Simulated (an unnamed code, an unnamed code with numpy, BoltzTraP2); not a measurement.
Entries from a set of simulations; values are calculated unless marked as measured.

**Rb2Te: polar coupling, polarons and model mobilities**

It takes space group Fm-3m (No. 225, cubic). The conventional cell has a = 8.264 Å, b = 8.264 Å, c = 8.264 Å, α = 90.00°, β = 90.00°, γ = 90.00°. Rb has 4 Te at 3.58 Å nearest. Nearest to Te lie 8 Rb at 3.58 Å. Farther neighbours and most contacts between anions are not listed.

```yaml
method: DFT LDA, scalar-relativistic, plane waves, PAW
program: the unnamed code and the unnamed code with numpy post-processing
settings_of_one_run: cutoff 420 eV, 6×6×6 k-mesh, fixed occupations
cost: 3 runs, 84 s in all on 2 threads of Arm Neoverse V1, shared host (the runs of this entry)
notes: The continuum model cannot tell whether a carrier traps itself on a few atoms, as holes do in many halides and oxides. Two models stand side by side: the polaron model dresses the carrier and counts polar modes alone, while the relaxation-time model keeps the bare mass and adds acoustic and impurity scattering, so their mobilities need not agree. Hellwarth’s formula also reads low where kT is well under the phonon energy, by about 3kT/2ħω. These are closed-form models on parabolic, isotropic bands, good for trends. They leave out intervalley, optical deformation and piezoelectric scattering, so where polar coupling is weak the mobilities can be several times too high, for holes up to ten times. Semilocal functionals usually give gaps that are too small, and light masses that are too light along with them. Spin–orbit coupling is left out, which can shift and split bands of the heavier elements.
electron_polaron: α = 1.63, binding 23.6 meV, Hellwarth mobility (polar modes) 77.6 cm²/Vs at 300 K
hole_polaron: α = 7.04, binding 116 meV, Hellwarth mobility (polar modes) 0.338 cm²/Vs at 300 K
electron_mobility_model_300_k_1e17_cm_minus3: 94.9 cm²/Vs
electron_hydrogenic_level: 117 meV, effective-mass donor or acceptor, conductivity mass and static constant
electron_bohr_radius: 10.9 Å
```

The relaxation-time mobilities include in-scattering, computed again from the inputs after a first pass without it. The electron couples with intermediate strength, and forms a large polaron of raised mass.

[Launcher and loader lines and one remark on files are left out of these logs.]

[Logs are printed without paths, hosts, clocks, repeated set-up lines and the standing remarks that a program may print on its own settings, such as how far it seeks lower states.]

[Hosts, paths, dates, database ids (printed as entryN), source tags and the programs' standing remarks are cut or masked in the printed files.]
